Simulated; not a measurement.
# Bi2Se2S (model structure): what the settings do to the optical spectrum, part 2 of 2

Aim: to see which settings the spectrum of Bi2Se2S (model structure) depends on, and what each costs. The cell was made here by substitution or stacking, whether or not such a phase is known.

DFT, PBE, plane-wave PAW, default files, scalar-relativistic, independent-particle optical response without local fields.

So far. Step 5 (Spin-orbit coupling): The static polarisability goes from 13.1 to 17.1 Å, the least direct gap goes from 1.41 to 0.844 eV, the onset goes from 1.43 to 0.844 eV and the strongest peak goes from 2.50 to 2.13 eV, at 8.5 times the base run's time. Step 7 (Scissors of 1 eV): The static polarisability goes from 13.1 to 9.73 Å, the least direct gap goes from 1.41 to 2.41 eV, the onset goes from 1.43 to 2.41 eV and the strongest peak goes from 2.50 to 3.50 eV, in 80 % of the base run's time.

## (8) Settings drawn wide

A run with unusual but legal settings.

input.yaml

```yaml
crystal:
  lattice:
    - [4.1443287752, 0.0, 0.0]
    - [2.0721643876, 3.589094001, 0.0]
    - [0.0, 0.0, 37.7402419714]
  atoms:
    - { symbol: Bi, position: [0.6666666667, 0.6666666667, 0.3563072874] }
    - { symbol: Bi, position: [0.3333333333, 0.3333333333, 0.2517539912] }
    - { symbol: Se, position: [0.0, 0.0, 0.3040853255] }
    - { symbol: Se, position: [0.3333333333, 0.3333333333, 0.3982990085] }
    - { symbol: S, position: [0.6666666667, 0.6666666667, 0.2152255121] }
  periodic: [true, true, false]
kpoints:
  mp_grid: { grid: [4, 4, 1] }
scf:
  occupations: { method: fixed }
  mixing: { algorithm: broyden, beta: 0.5 }
hamiltonian:
  xc: pbe
  pseudopotentials: { kind: paw }
output:
  optics:
    e_range: [0, 20]
    de: 0.05
    sigma: 0.1
    nscf_kmesh: { grid: [12, 12, 1] }
    bands: { spectra_wanted_up_to: 20 }
```

Launch:

```sh
$ dft run input.yaml --threads 4 --pin off --max-ram 8192MiB --backend cpu --events-out ev --progress --plain --runs-dir out
```

Numbers of over 12 decimals in the logs are rounded to 6 here.

Output:

```text
[...]
Crystal: 5 atoms, lattice volume = 561.363 Å³
Basis set: ecut = 420 eV, 10795 PW (Γ)
Bands: 41, of which v1, the nominal top of the filled ones, is band 34 counted from 1 (33 counted from 0)
Symmetry: 6 space group operations
[...]
k-points: 4 of 16 (time reversal used)
[...]
SCF iter   1: F=—  HF=-36635.170650 eV  |F-HF|=—  |Δ(HF+E_count)|=         —  Δρ=8.19e-4  dr2=4.47e-2  ethr=1.77e-3  ⟨swp⟩=7.0  Hψ=666  notcnv=0  defer=17
[...]
SCF iter  14: F=-36635.168777 eV  HF=-36635.168777 eV  |F-HF|=2.91e-11  |Δ(HF+E_count)|=  7.28e-11  Δρ=1.32e-8  dr2=1.27e-12  ethr=1.00e-12  ⟨swp⟩=1.0  Hψ=340  notcnv=0
SCF 1 converged in 14 iterations: F = -36635.168777 eV  dr2 = 1.27e-12
[...]
NSCF: frozen V_eff on 19 k-points
[...]
output.optics: what the bands over the 192 summed would add to eps1, eps2 and the energy-loss function is held between a lower and an upper bound (5 Lanczos steps). eps1, eps2 and their loss function (loss_summed_bands) are given on every row as the summed bands alone make them. Along an axis, on a row where the two bounds hold the loss function to about 1 % of the greater of itself and 0.5 % of |1/eps|, its cell (loss_completed) is given, with the completed eps1 and eps2 that it is formed of (a cell that is left empty reads nan in the table and null in the record). The two bounds hold it so along every axis on all 401 rows up to 20.000 eV. [rest of the remark cut]
SCF converged after 14 iterations
Stability not checked: this state was not tested for a lower state beside it, because the mixer in use, unlike msr1, does not test its closes by its own steps (another_mixer; see scf.mixing.algorithm and scf.lower_state_search)
Free energy (F): -36635.168777 eV
[...]
Internal energy: -36635.168777 eV  (E = F + TS)
E sigma→0 (E₀):  -36635.168777 eV
Fermi energy:    -6.239822 eV
[...]
--- Band table (eV) ---
  k-point 0: bands = [... 30 lower, -6.8636, -6.7585, -6.7585, -6.6338, -5.2165, -3.9095, -3.9095, -3.4345, ... 3 higher]
  k-point 1: bands = [... 30 lower, -7.2678, -7.0445, -6.7790, -6.2398, -4.4482, -3.4391, -3.3490, -2.7699, ... 3 higher]
  k-point 2: bands = [... 30 lower, -7.8121, -7.1199, -6.9279, -6.7091, -4.4678, -3.1932, -3.1240, -2.5828, ... 3 higher]
  k-point 3: bands = [... 30 lower, -7.9602, -7.1203, -6.5929, -6.4564, -3.5803, -3.4444, -3.0892, -2.1260, ... 3 higher]
```

Elapsed: 2.6 min, on 4 threads of Intel Xeon Platinum 8375C at 2.90GHz (Ice Lake), shared host; peak memory 2.9 GiB; 10 min of CPU time.

The column dr2 measures how far the density is from self-consistency, as an energy; F and HF (Harris–Foulkes) agree once it is small.

The run finished with changed settings (kpoints.mp_grid.grid = [4, 4, 1], scf.mixing.algorithm = "broyden" and scf.mixing.beta = 0.5); it serves as a test.

The static polarisability stays at 13.1 Å, the least direct gap goes from 1.41 to 1.42 eV, the onset stays at 1.43 eV and the strongest peak hardly moves (2.496 to 2.492 eV), at about the same cost.

The runs together. The absorbance of the free sheet by photon energy; read off at these points:

```tsv
photon energy (eV)	sound run (%)	this run (%)
1.00	0	0
1.50	1.76	1.78
2.00	13.9	13.9
2.50	37.1	37.0
3.00	27.9	27.8
3.50	21.8	21.8
4.00	21.3	21.3
4.50	9.26	9.26
5.00	6.44	6.47
5.50	6.24	6.25
6.00	10.2	10.2
6.10	11.1	11.1
6.50	9.23	9.26
7.00	9.81	9.86
7.50	16.4	16.2
7.60	18.1	18.0
8.00	13.3	13.3
8.50	11.2	11.2
9.00	10.2	10.2
9.50	9.08	9.10
10.00	7.85	7.86
10.50	8.08	8.09
11.00	8.36	8.37
11.50	8.76	8.81
12.00	7.07	7.06
12.50	6.79	6.80
13.00	5.40	5.40
13.50	4.38	4.37
14.00	4.95	4.96
14.50	5.30	5.30
15.00	4.43	4.43
15.50	3.56	3.58
16.00	4.25	4.26
16.50	4.65	4.67
17.00	2.86	2.86
17.50	2.51	2.51
18.00	2.40	2.40
18.50	2.45	2.45
19.00	1.91	1.91
19.50	1.67	1.68
20.00	1.58	1.58
```

## (9) The ladder

Missteps, static runs and runs along another axis are left out of this table.

Times are for 4 threads of Intel Xeon Platinum 8375C at 2.90GHz (Ice Lake), shared host. The runs compared:

```tsv
no.	run	static polarisability along x (Å)	least direct gap on the mesh (eV)	onset (0.5 % absorbance, or the direct gap if higher) (eV)	strongest absorbance peak (eV)	time	memory (GiB)
1	spectrum	13.10	1.412	1.431	2.496	2.9 min	2.9
2	biaxial strain, x -4.0 %, y -4.0 %	12.94	1.553	1.553	2.605	2.5 min	2.7
3	spin-orbit coupling	17.06	0.8440	0.8440	2.127	25 min	7.4
4	scissors of 1 eV	9.735	2.412	2.412	3.498	2.3 min	2.7
```

## (10) What came out

| Quantity | Value |
| --- | --- |
| static polarisability along x | 13.1 Å |
| onset (0.5 % absorbance, or the direct gap if higher) | 1.43 eV |
| strongest absorbance peak | 2.50 eV |
| peak absorbance | 37.1 % |

**Reading.** The static polarisability, missteps apart, moves most in “spin-orbit coupling” (+30 %), “scissors of 1 eV” (-26 %) and “biaxial strain, x -4.0 %, y -4.0 %” (-1 %). In the base run the highest peak of the absorbance is 37.1 % of normally incident light, at 2.50 eV (E ∥ x, up to 20 eV). Across the runs of step 9 the static polarisability along x runs from 9.73 Å (scissors of 1 eV) to 17.1 Å (spin-orbit coupling), while the wall time spans a factor of 11. Excitons and phonon-assisted transitions are missing, and so are local fields; PBE gaps are as a rule too small, which pulls the onset down and the polarisability up, while the missing spin-orbit coupling works the other way with such heavy atoms. In the base run ε includes the program's bounded estimate of what the bands above those summed add. Spin-orbit coupling is left out of the base run although heavy atoms are present. In the base run the cell is 37.7 Å high, and the in-plane polarisability is (ε − 1) times that height over 4π; a run in another cell uses its own height.

[Logs are printed without paths, hosts, clocks, repeated set-up lines and the standing remarks that a program may print on its own settings, such as how far it seeks lower states.]

[Hosts, paths, dates, database ids (printed as entryN), source tags and the programs' standing remarks are cut or masked in the printed files.]
